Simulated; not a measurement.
**CrN in F-43m, not its usual structure: parallel and opposed starts**

Wanted: the moments of CrN in F-43m, not its usual structure and the energy of each order that was tried.

Calculated with an electronic-structure code; PBEsol with U = 3.5 eV on Cr d; plane-wave spin-polarised DFT, collinear, PAW, self-consistent single point; PAW set soft_1.

## 1. The starting structure

It takes space group F-43m (No. 216, cubic). Conventional cell: a = 4.400 Å, b = 4.400 Å, c = 4.400 Å, α = 90.00°, β = 90.00°, γ = 90.00°. Nearest to Cr lie 4 N at 1.91 Å. N has 4 Cr at 1.91 Å nearest. Farther neighbours and most contacts between anions are not listed.

## 2. Order 1, typed as ferro +

The first start has every moment pointing the same way.

The input, input.yaml:

```yaml
crystal:
  lattice:
    - [0.0, 2.19985822, 2.19985822]
    - [2.19985822, 0.0, 2.19985822]
    - [2.19985822, 2.19985822, 0.0]
  atoms:
    - { symbol: Cr, position: [0.25, 0.25, 0.25], spin: 3.0 }
    - { symbol: "N", position: [0.0, 0.0, 0.0] }
magnetization:
  spin_polarized: true
kpoints:
  mp_grid: { grid: [10, 10, 10] }
hamiltonian:
  xc: pbesol
  hubbard: { sites: [{ species: Cr, l: d, u_eff: 3.5 }] }
  pseudopotentials: { kind: paw, paw: { folder: soft_1 }, xc_functional: pbe }
scf:
  occupations: { method: fermi_dirac, width: 0.05 }
checkpoint:
  write: ground.run
  compress: false
  write_wavefunctions: false
  write_every: 100000
```

Launch:

```sh
$ dft run input.yaml --threads 4 --pin off --max-ram 8192MiB --backend cpu --events-out ev --progress --plain --runs-dir out
```

Numbers of over 12 decimals in the logs are rounded to 6 here.

The log of the run:

```text
Cr: projections on atomic orbitals take those of the free atom [Ne] 3s2 3p6 3d5 4s1, of charge +0.00 (hamiltonian.pseudopotentials.projection_atoms); the dataset's partial waves leave at most 7.0e-7 of an orbital's norm unspanned inside its sphere
N: projections on atomic orbitals take those of the free atom [He] 2s2 2p3, of charge +0.00 (hamiltonian.pseudopotentials.projection_atoms); the dataset's partial waves leave at most 9.7e-9 of an orbital's norm unspanned inside its sphere
Engine: dft, aarch64-unknown-linux-gnu
Pseudopotentials: kind: paw
Pseudopotential: Cr, paw, valence charge 14, recommended cutoff 420 eV (normal), soft_1/Cr.paw
Pseudopotential: N, paw, valence charge 5, recommended cutoff 420 eV (normal), soft_1/N.paw
Functional definition: PBEsol
  exchange = pbesol_x
  correlation = pbesol_c
Crystal: 2 atoms, lattice volume = 21.292 Å³
Basis set: ecut = 420 eV, 411 PW (Γ)
Bands: 15, of which v1, the nominal top of the filled ones, is band 10 counted from 1 (9 counted from 0)
Symmetry: 24 space group operations
Space group: F-43m (ITA 216), of the structure as read, at distance tolerance 2.8e-5 Å
Magnetic group: BNS 216.74 (UNI 1576), of the structure as read, at distance tolerance 2.8e-5 Å
k-points: 47 of 1000 (time reversal used)
Non-local potential: Cr, projectors of the file, l = 0: 3, l = 1: 2, l = 2: 3, l = 3: 1
Non-local potential: N, projectors of the file, l = 0: 2, l = 1: 2, l = 2: 1
PAW form: soft (Blöchl's): semilocal exchange-correlation on the pseudo side does not see the compensation charge
PAW frozen core: Cr, regenerated for the run's functional, and the local potential with it (the file was generated under x = pbe(κ = 0.804, μ = 0.219515), c = pbe(β = 0.066725))
PAW frozen core: N, regenerated for the run's functional, and the local potential with it (the file was generated under x = pbe(κ = 0.804, μ = 0.219515), c = pbe(β = 0.066725))
PAW one-centre angular grid: Cr, 590 points (default); XC on 64 Gauss nodes
PAW one-centre angular grid: N, 110 points (default); XC on 64 Gauss nodes
Initial density: superposition of atomic densities (chi_scale 0.1, normalization cell, long waves kept (reshape's long-wave potential 0.00 eV rms))
Starting moments: Σ|m| = 3 μB on 1 of 2 sites
Initial wavefunctions: pseudopotential atomic-orbital guess
Functional: x = pbesol(κ = 0.804, μ = 0.123457), c = pbesol(β = 0.046)
SCF iter   1: F=—  HF=-3726.273413 eV  |F-HF|=—  |Δ(HF+E_count)|=         —  Δρ=1.03e-1 (↑1.03e-1 ↓7.59e-2)  dr2=5.72e0  dr2_m=4.09e-1  M=2.857 μB ∫|m|=3.100 μB  β_m=0.30  ethr=3.10e-3  ⟨swp⟩=3.7  Hψ=6180  notcnv=0
preconditioner: auto → none  [metal: Δε(μ)=0.004 eV  Ē_g=12.049 eV  σ=0.050 eV  W_gap=0.02  n_scr=8 (ndim 8)  ℏωp=26.7 eV  f_vac=0.000  D(μ)=1.28/eV (n_scr^D=14)  sad-step TF]
SCF iter   2: F=—  HF=-3725.590749 eV  |F-HF|=—  |Δ(HF+E_count)|=   6.83e-1  Δρ=4.28e-2 (↑3.13e-2 ↓4.28e-2)  dr2=7.73e-1  dr2_m=1.16e-1  M=2.901 μB ∫|m|=3.293 μB  β_m=1.00  ethr=3.10e-3  ⟨swp⟩=2.9  Hψ=3364  notcnv=0  defer=79
SCF iter   3: F=—  HF=-3725.646570 eV  |F-HF|=—  |Δ(HF+E_count)|=   5.58e-2  Δρ=1.76e-2 (↑1.76e-2 ↓1.55e-2)  dr2=6.94e-2  dr2_m=1.76e-2  M=2.915 μB ∫|m|=3.462 μB  β_m=1.00  ethr=3.10e-3  ⟨swp⟩=2.3  Hψ=2295  notcnv=0  defer=82
SCF iter   4: F=—  HF=-3725.644723 eV  |F-HF|=—  |Δ(HF+E_count)|=   1.85e-3  Δρ=5.93e-3 (↑5.93e-3 ↓3.24e-3)  dr2=8.60e-3  dr2_m=1.21e-3  M=2.899 μB ∫|m|=3.491 μB  β_m=0.30  ethr=3.65e-4  ⟨swp⟩=2.5  Hψ=2603  notcnv=0  defer=82
SCF iter   5: F=—  HF=-3725.664812 eV  |F-HF|=—  |Δ(HF+E_count)|=   2.01e-2  Δρ=5.68e-3 (↑5.68e-3 ↓1.69e-3)  dr2=7.82e-3  dr2_m=1.69e-3  M=2.912 μB ∫|m|=3.524 μB  β_m=1.00  ethr=4.53e-5  ⟨swp⟩=2.4  Hψ=2557  notcnv=0  defer=82
SCF iter   6: F=—  HF=-3725.673043 eV  |F-HF|=—  |Δ(HF+E_count)|=   8.23e-3  Δρ=8.00e-4 (↑8.00e-4 ↓7.58e-4)  dr2=1.10e-4  dr2_m=7.10e-5  M=2.913 μB ∫|m|=3.533 μB  β_m=1.00  ethr=4.11e-5  ⟨swp⟩=2.1  Hψ=2148  notcnv=0  defer=82
SCF iter   7: F=—  HF=-3725.679650 eV  |F-HF|=—  |Δ(HF+E_count)|=   6.61e-3  Δρ=6.67e-4 (↑6.67e-4 ↓2.09e-4)  dr2=1.54e-4  dr2_m=1.48e-5  M=2.911 μB ∫|m|=3.536 μB  β_m=0.30  ethr=5.80e-7  ⟨swp⟩=2.1  Hψ=2001  notcnv=0  defer=82
Mixer restart at iter 7: flushing history
spin-set hold released at iteration 7 (site moments contracting): the magnetisation degrees of freedom join the quasi-Newton model from the next iteration; the mixer history was flushed
SCF iter   8: F=—  HF=-3725.683086 eV  |F-HF|=—  |Δ(HF+E_count)|=   3.44e-3  Δρ=4.97e-4 (↑4.97e-4 ↓2.92e-4)  dr2=2.79e-5  dr2_m=1.81e-5  M=2.911 μB ∫|m|=3.536 μB  β_m=0.65  ethr=5.80e-7  ⟨swp⟩=2.1  Hψ=1810  notcnv=0  defer=82
SCF iter   9: F=—  HF=-3725.687884 eV  |F-HF|=—  |Δ(HF+E_count)|=   4.80e-3  Δρ=2.63e-3 (↑2.63e-3 ↓1.79e-3)  dr2=4.12e-3  dr2_m=5.03e-5  M=2.905 μB ∫|m|=3.538 μB  β_m=0.46  ethr=1.47e-7  ⟨swp⟩=2.9  Hψ=3016  notcnv=0  defer=82
[...]
SCF iter  39: F=—  HF=-3725.688703 eV  |F-HF|=—  |Δ(HF+E_count)|=   6.52e-5  Δρ=5.25e-4 (↑5.25e-4 ↓4.84e-4)  dr2=6.47e-6  dr2_m=4.80e-5  M=2.690 μB ∫|m|=3.280 μB  β_m=0.19  ethr=4.91e-10  ⟨swp⟩=3.1  Hψ=2684  notcnv=0  defer=82
SCF iter  40: F=—  HF=-3725.688900 eV  |F-HF|=—  |Δ(HF+E_count)|=   1.97e-4  Δρ=5.03e-4 (↑5.03e-4 ↓4.58e-4)  dr2=2.58e-5  dr2_m=3.93e-5  M=2.665 μB ∫|m|=3.248 μB  β_m=0.53  ethr=4.91e-10  ⟨swp⟩=3.4  Hψ=3201  notcnv=0  defer=82
SCF iter  41: F=—  HF=-3725.689060 eV  |F-HF|=—  |Δ(HF+E_count)|=   1.60e-4  Δρ=5.08e-4 (↑5.08e-4 ↓4.29e-4)  dr2=1.22e-4  dr2_m=1.77e-5  M=2.604 μB ∫|m|=3.171 μB  β_m=0.04  ethr=4.91e-10  ⟨swp⟩=4.1  Hψ=3796  notcnv=0  defer=82
SCF iter  42: F=—  HF=-3725.689055 eV  |F-HF|=—  |Δ(HF+E_count)|=   5.34e-6  Δρ=6.08e-4 (↑6.08e-4 ↓5.04e-4)  dr2=1.67e-4  dr2_m=2.62e-5  M=2.614 μB ∫|m|=3.183 μB  β_m=0.14  ethr=4.91e-10  ⟨swp⟩=3.1  Hψ=2735  notcnv=0  defer=82
SCF iter  43: F=—  HF=-3725.688865 eV  |F-HF|=—  |Δ(HF+E_count)|=   1.90e-4  Δρ=4.68e-4 (↑4.68e-4 ↓3.51e-4)  dr2=4.18e-5  dr2_m=2.50e-5  M=2.672 μB ∫|m|=3.255 μB  β_m=0.23  ethr=4.91e-10  ⟨swp⟩=4.4  Hψ=4031  notcnv=0  defer=82
SCF iter  44: F=—  HF=-3725.688954 eV  |F-HF|=—  |Δ(HF+E_count)|=   8.96e-5  Δρ=3.45e-4 (↑3.45e-4 ↓2.79e-4)  dr2=1.73e-5  dr2_m=1.58e-5  M=2.660 μB ∫|m|=3.240 μB  β_m=0.62  ethr=4.91e-10  ⟨swp⟩=3.5  Hψ=3077  notcnv=0  defer=82
SCF iter  45: F=—  HF=-3725.689102 eV  |F-HF|=—  |Δ(HF+E_count)|=   1.47e-4  Δρ=4.11e-5 (↑4.11e-5 ↓1.29e-5)  dr2=5.08e-7  dr2_m=6.01e-8  M=2.615 μB ∫|m|=3.183 μB  β_m=0.48  ethr=4.91e-10  ⟨swp⟩=4.1  Hψ=3457  notcnv=0  defer=82
iter 46 met the thresholds in force, and the SCF goes on: an eigenvalue changes by 0.76 meV, over its tolerance of 0.50 meV (output.eigenvalues, Limitations)
SCF iter  46: F=-3725.689101 eV  HF=-3725.689101 eV  |F-HF|=5.52e-9  |Δ(HF+E_count)|=   2.03e-7  Δρ=1.42e-5 (↑1.42e-5 ↓1.10e-5)  dr2=7.78e-8  dr2_m=1.39e-8  M=2.613 μB ∫|m|=3.181 μB  β_m=0.67  ethr=4.91e-10  ⟨swp⟩=1.0  Hψ=4116  notcnv=0
SCF iter  47: F=-3725.689102 eV  HF=-3725.689102 eV  |F-HF|=1.28e-9  |Δ(HF+E_count)|=   1.61e-7  Δρ=3.07e-6 (↑3.07e-6 ↓2.96e-6)  dr2=1.36e-9  dr2_m=1.44e-9  M=2.615 μB ∫|m|=3.182 μB  ethr=4.09e-10  ⟨swp⟩=1.0  Hψ=4034  notcnv=0
SCF 1 converged in 47 iterations: F = -3725.689102 eV  dr2 = 1.36e-9
  greatest PAW one-centre occupation: 1.000 electrons in one spin orbital (limit 2), on the Cr atom at site 0 (counted from 0), in its partial waves of l = 0
SCF converged after 47 iterations
an eigenvalue changed by more than its tolerance at an iteration that met the thresholds in force, so the SCF went on 1 time: the last check found none over its tolerance
Magnetization: 2.6147 μB (10.8074 up, 8.1926 down)
Absolute magnetization: 3.1822 μB (∫|ρ↑−ρ↓|, with the PAW one-centre terms)
Spin contamination: 0.1207 ħ² per cell (⟨S²⟩ above its minimum at these occupations)
Per-site moments (μB) at R_I (Å): [(2.228712, 0.785867), (-0.263904, 0.785867)]
Free energy (F): -3725.689102 eV
Harris-Foulkes:  -3725.689102 eV  (|F-HF|=1.28e-9)
Internal energy: -3725.679044 eV  (E = F + TS)
E sigma→0 (E₀):  -3725.684073 eV
Entropy (-TS):   -0.010058 eV (-5.029 meV/atom)
Fermi energy:    13.975700 eV
--- Per-component energies (eV) ---
  E_band       = -209.266212
  E_kinetic    = 429.423073
  E_local      = -1614.459469  (includes V_loc(G=0)·N_el)
  E_nonlocal   = 83.073294
  E_hartree    = 704.233591
  E_xc         = -172.868731
  E_vxc        = -220.563441  (∫ρ·V_xc dr)
  E_hubbard    = 2.677624  (on-site DFT+U / exact-exchange correction)
  E_vhub       = -2.876933  (the Hubbard potential's part of the band-sum identity)
  E_paw        = -1316.105709  (= ΣΔE_a)
  E_vpaw       = -292.332615  (= ΣTr[D̂ρ^β])
  E_aug_tail   = 0.001628  (compensation charges beyond the density's cutoff)
  E_ewald      = -1841.842444
  E_core_change = 0.188099  (= ΣΔE_core)
  E_smearing   = -0.010058  (= −TS)
  E_closure    = -0.000000  (closes the sum)
  Σ components = -3725.689102   (vs F -3725.689102, Δ=0.00e0)
Occupation matrices written to <dir>
```

Run time: 4.1 s. Hardware: 4 threads of Arm Neoverse V2, shared host; peak memory 0.31 GiB.

Site moment by atom:

```tsv
atom	site moment (μB)
Cr1	2.23
N2	-0.26
```

The run ends ferromagnetic, with moments up to 2.23 μB.

## 3. Order 2, typed as antiferro q=(0,1/2,1/2) +−

Wavevectors q are in fractions of the reciprocal vectors of the first cell as typed.

Opposed moments come next; the k mesh has the same density, so that energies compare.

The shells start from the occupation matrices of the lowest run so far, in the hope that the orders share one orbital state.

This order needs a doubled cell of 4 atoms.

The input, input.yaml:

```yaml
crystal:
  lattice:
    - [0.0, 2.19985822, 2.19985822]
    - [4.39971644, 0.0, 4.39971644]
    - [4.39971644, 2.19985822, 2.19985822]
  atoms:
    - { symbol: Cr, position: [0.25, 0.0, 0.25], spin: 3.0 }
    - { symbol: Cr, position: [0.25, 0.5, 0.25], spin: -3.0 }
    - { symbol: "N", position: [0.0, 0.0, 0.0] }
    - { symbol: "N", position: [0.0, 0.5, 0.0] }
magnetization:
  spin_polarized: true
kpoints:
  mp_grid: { grid: [10, 5, 10] }
hamiltonian:
  xc: pbesol
  hubbard:
    occupation_matrices:
      a0_more:
        matrix:
          - [0.9319, 0.0, 0.0, 0.0, 0.0]
          - [0.0, 0.6433, 0.0, 0.0, 0.0]
          - [0.0, 0.0, 0.6433, 0.0, 0.0]
          - [0.0, 0.0, 0.0, 0.9319, 0.0]
          - [0.0, 0.0, 0.0, 0.0, 0.6433]
      a0_less:
        matrix:
          - [0.0874, 0.0, 0.0, 0.0, 0.0]
          - [0.0, 0.2452, 0.0, 0.0, 0.0]
          - [0.0, 0.0, 0.2452, 0.0, 0.0]
          - [0.0, 0.0, 0.0, 0.0874, 0.0]
          - [0.0, 0.0, 0.0, 0.0, 0.2452]
    sites:
      - { site: 0, l: d, u_eff: 3.5, starting_ns: [{ spin: up, occupation_matrix: a0_more }, { spin: down, occupation_matrix: a0_less }] }
      - { site: 1, l: d, u_eff: 3.5, starting_ns: [{ spin: up, occupation_matrix: a0_less }, { spin: down, occupation_matrix: a0_more }] }
  pseudopotentials: { kind: paw, paw: { folder: soft_1 }, xc_functional: pbe }
scf:
  occupations: { method: fermi_dirac, width: 0.05 }
  lower_state_search: "off"
checkpoint:
  write: ground.run
  compress: false
  write_wavefunctions: false
  write_every: 100000
```

The log of the run:

```text
basis.fft_grid_basis auto: the FFT boxes are laid along the combinations [[1, 0, 0], [0, 1, -1], [-1, 0, 1]] of the cell's own vectors, 3.111, 3.111 and 4.400 Å long. The dense box has 24×24×30 points. Along the cell's own vectors, as sized, it would have 24×45×40, 2.50 times as many. basis.fft_grid_basis: typed keeps the cell's own vectors: state it where this run's energies or levels are differenced outside the engine with another run's, or held beside a run that keeps those vectors.
[...]
Crystal: 4 atoms, lattice volume = 42.584 Å³
Basis set: ecut = 420 eV, 855 PW (Γ), FFT grids on a1, a2−a3, −a1+a3
Bands: 27, of which v1, the nominal top of the filled ones, is band 19 counted from 1 (18 counted from 0)
Symmetry: 8 space group operations
[...]
k-points: 63 of 500 (time reversal used)
[...]
Starting moments: Σ|m| = 6 μB on 2 of 4 sites
Starting magnetic order: antiferromagnet; a translation exchanges its spin sublattices: spin-degenerate at every k-point
[...]
SCF iter   1: F=—  HF=-7452.882275 eV  |F-HF|=—  |Δ(HF+E_count)|=         —  Δρ=1.08e-1 (↑1.08e-1 ↓1.08e-1)  dr2=1.38e1  dr2_m=1.60e0  M=0.000 μB ∫|m|=5.194 μB  β_m=0.30  ethr=3.10e-3  ⟨swp⟩=3.6  Hψ=5875  notcnv=0
[...]
spin=Collinear: Kerker preconditioning applied to the charge; magnetization (m = ρ↑ − ρ↓) channel mixes plain (no charge-response kernel on spin).
SCF iter   2: F=—  HF=-7450.934855 eV  |F-HF|=—  |Δ(HF+E_count)|=    1.95e0  Δρ=4.54e-2 (↑4.54e-2 ↓4.54e-2)  dr2=1.61e0  dr2_m=4.45e-1  M=0.000 μB ∫|m|=5.450 μB  β_m=0.30  ethr=3.10e-3  ⟨swp⟩=2.0  Hψ=3497  notcnv=0  defer=93
[...]
SCF iter  16: F=-7451.044128 eV  HF=-7451.044128 eV  |F-HF|=5.63e-8  |Δ(HF+E_count)|=   8.40e-7  Δρ=7.93e-6 (↑7.93e-6 ↓7.93e-6)  dr2=8.34e-8  dr2_m=3.48e-9  M=0.000 μB ∫|m|=5.173 μB  ethr=2.63e-10  ⟨swp⟩=2.7  Hψ=3294  notcnv=0
SCF 1 converged in 16 iterations: F = -7451.044128 eV  dr2 = 8.34e-8
[...]
SCF converged after 16 iterations
Magnetization: 0.0000 μB (19.0000 up, 19.0000 down)
Absolute magnetization: 5.1737 μB (∫|ρ↑−ρ↓|, with the PAW one-centre terms)
[...]
Per-site moments (μB) at R_I (Å): [(1.934567, 0.785867), (-1.934567, 0.785867), (3.119537641442863e-17, 0.785867), (-2.8444636918220287e-17, 0.785867)]
Free energy (F): -7451.044128 eV
[...]
Internal energy: -7451.029537 eV  (E = F + TS)
E sigma→0 (E₀):  -7451.036833 eV
Entropy (-TS):   -0.014591 eV (-3.648 meV/atom)
Fermi energy:    13.552415 eV
[...]
--- Specified on-site occupations, and those of the state reported ---
  electrons in the specified blocks: 9.4082 specified, 9.4353 found
  site 1 (l=d) ↓: largest change of an orbital's occupation 0.1016; electrons 3.7937 specified, 3.5940 found; spectral distance 0.1495
  site 0 (l=d) ↑: largest change of an orbital's occupation 0.1016; electrons 3.7937 specified, 3.5940 found; spectral distance 0.1495
[...]
Occupation matrices written to <dir>
```

It took 2.9 s on 4 threads; peak memory 0.46 GiB.

Site moment by atom:

```tsv
atom	site moment (μB)
Cr1	1.93
Cr2	-1.93
N3	0.00
N4	0.00
```

The run ends antiferromagnetic, with moments up to 1.93 μB, 83.5 meV an atom above the first run in free energy.

## 4. Order 3, typed as antiferro q=(0,0,1/2) +−

A self-consistent run from these starting moments shows which magnetic state they lead to.

To compare like with like, the orbital state of the lowest run so far is carried over.

The cell is doubled to 4 atoms to hold this order.

This run holds the same structure in another cell (b 6.222 → 3.111 Å, c 5.389 → 6.222 Å, α 30.0 → 60.0°, β 54.7 → 60.0°).

input.yaml, as its differences from that of step 3:

```diff
@@ -3,9 +3,9 @@
     - [0.0, 2.19985822, 2.19985822]
-    - [4.39971644, 0.0, 4.39971644]
-    - [4.39971644, 2.19985822, 2.19985822]
+    - [2.19985822, 0.0, 2.19985822]
+    - [4.39971644, 4.39971644, 0.0]
   atoms:
-    - { symbol: Cr, position: [0.25, 0.0, 0.25], spin: 3.0 }
-    - { symbol: Cr, position: [0.25, 0.5, 0.25], spin: -3.0 }
+    - { symbol: Cr, position: [0.25, 0.25, 0.125], spin: 3.0 }
+    - { symbol: Cr, position: [0.25, 0.25, 0.625], spin: -3.0 }
     - { symbol: "N", position: [0.0, 0.0, 0.0] }
-    - { symbol: "N", position: [0.0, 0.5, 0.0] }
+    - { symbol: "N", position: [0.0, 0.0, 0.5] }
 magnetization:
@@ -13,3 +13,3 @@
 kpoints:
-  mp_grid: { grid: [10, 5, 10] }
+  mp_grid: { grid: [10, 10, 5] }
 hamiltonian:
```

The log of the run:

```text
[...]
Crystal: 4 atoms, lattice volume = 42.584 Å³
Basis set: ecut = 420 eV, 821 PW (Γ)
Bands: 27, of which v1, the nominal top of the filled ones, is band 19 counted from 1 (18 counted from 0)
Symmetry: 6 space group operations
[...]
k-points: 58 of 500 (time reversal used)
[...]
Starting moments: Σ|m| = 6 μB on 2 of 4 sites
[...]
Free energy (F): -7451.219947 eV
[...]
Internal energy: -7451.204600 eV  (E = F + TS)
E sigma→0 (E₀):  -7451.212273 eV
Entropy (-TS):   -0.015346 eV (-3.837 meV/atom)
Fermi energy:    13.503253 eV
[...]
--- Specified on-site occupations, and those of the state reported ---
  electrons in the specified blocks: 9.4082 specified, 9.4298 found
[...]
Occupation matrices written to <dir>
[key lines of the parts left out:]
SCF converged after 23 iterations
Magnetization: 0.0000 μB (19.0000 up, 19.0000 down)
```

Wall time 7.1 s (4 threads); peak memory 0.47 GiB.

Site moment by atom:

```tsv
atom	site moment (μB)
Cr1	2.06
Cr2	-2.06
N3	-0.17
N4	0.17
```

The run ends antiferromagnetic, with moments up to 2.06 μB, 39.6 meV an atom above the first run in free energy.

## 5. Ranking

Lowest of the starts tried; no proof of the ground state. Ranking, by row:

```tsv
typed order	final state	order kept	energy over the lowest (meV an atom)	energy (meV a magnetic atom)	largest moment (μB)	net moment (μB a cell)	atoms
ferro +	ferromagnetic	yes	0	0	2.229	2.615	2
antiferro q=(0,0,1/2) +-	antiferromagnetic	yes	39.56	79.13	2.059	0	4
antiferro q=(0,1/2,1/2) +-	antiferromagnetic	yes	83.52	167	1.935	0	4
```

## 6. Check by the couplings

Couplings from a run on the lowest state (constrained moments), the nearest shells, then any above a tenth of the largest J:

```tsv
pair	distance (Å)	mean J (meV)	range within the shell (meV)
Cr–Cr	3.11	3.33	0
Cr–Cr	4.40	21.0	0
Cr–Cr	5.39	-4.87	0
Cr–Cr	6.22	-4.99	0
Cr–Cr	6.96	-2.76	0
Cr–Cr	7.62	-3.28	0
Cr–Cr	8.23	1.12	0
Cr–Cr	8.80	-6.15	0
Cr–Cr	9.33	1.36	1.5
```

With E = −Σ J e·e over ordered pairs, summed pair by pair out to 10.78 Å, the orders cost (meV a magnetic atom):

```tsv
typed order	self-consistent	from the couplings
ferro +	0.0	0.0
antiferro q=(0,0,1/2) +-	79.1	151.1
antiferro q=(0,1/2,1/2) +-	167.0	-19.0
```

## 7. What came out

```json
{"lowest state found": "ferromagnetic (typed ferro +)", "largest site moment in that state": "2.23 μB", "net moment a cell in that state": "2.61 μB", "next state": "antiferromagnetic, 79.1 meV a magnetic atom higher"}
```

What this shows: Of the runs that finished, the ferromagnetic state from the start «ferro +» lies lowest, with moments up to 2.23 μB, 79 meV a magnetic atom below the next, an antiferromagnetic state. A coupling run on the lowest state with moments reads a negative rotation (-164 meV a cell at q = (0.00, 0.30, 0.30) of its cell, a point of a coarse mesh), so another order, collinear or not, may lie lower; for orders in the ranking the self-consistent energies outweigh this reading. The couplings rank the orders otherwise than the self-consistent runs; why was not tested.

To bear in mind: Only free energies at a smearing of 0.05 eV are compared; with states at the Fermi level the differences shift at zero width. Only 3 distinct collinear end states were compared; further patterns, canted and longer-period orders are not in the ranking. The cell is a computed entry of a database, at its computed volume; whether it is the phase that this substance takes at low temperature was not checked, so the results belong to this structure alone.

[Logs and program files are shortened in this print: banners, set-up blocks, solver, clock and traceback lines can be left out without a mark of their own.]

[Logs are printed without paths, hosts, clocks, repeated set-up lines and the standing remarks that a program may print on its own settings, such as how far it seeks lower states.]

[Hosts, paths, dates, database ids (printed as entryN), source tags and the programs' standing remarks are cut or masked in the printed files.]

[Where a cell is said to come from a database of computed structures, the database is the Materials Project.]
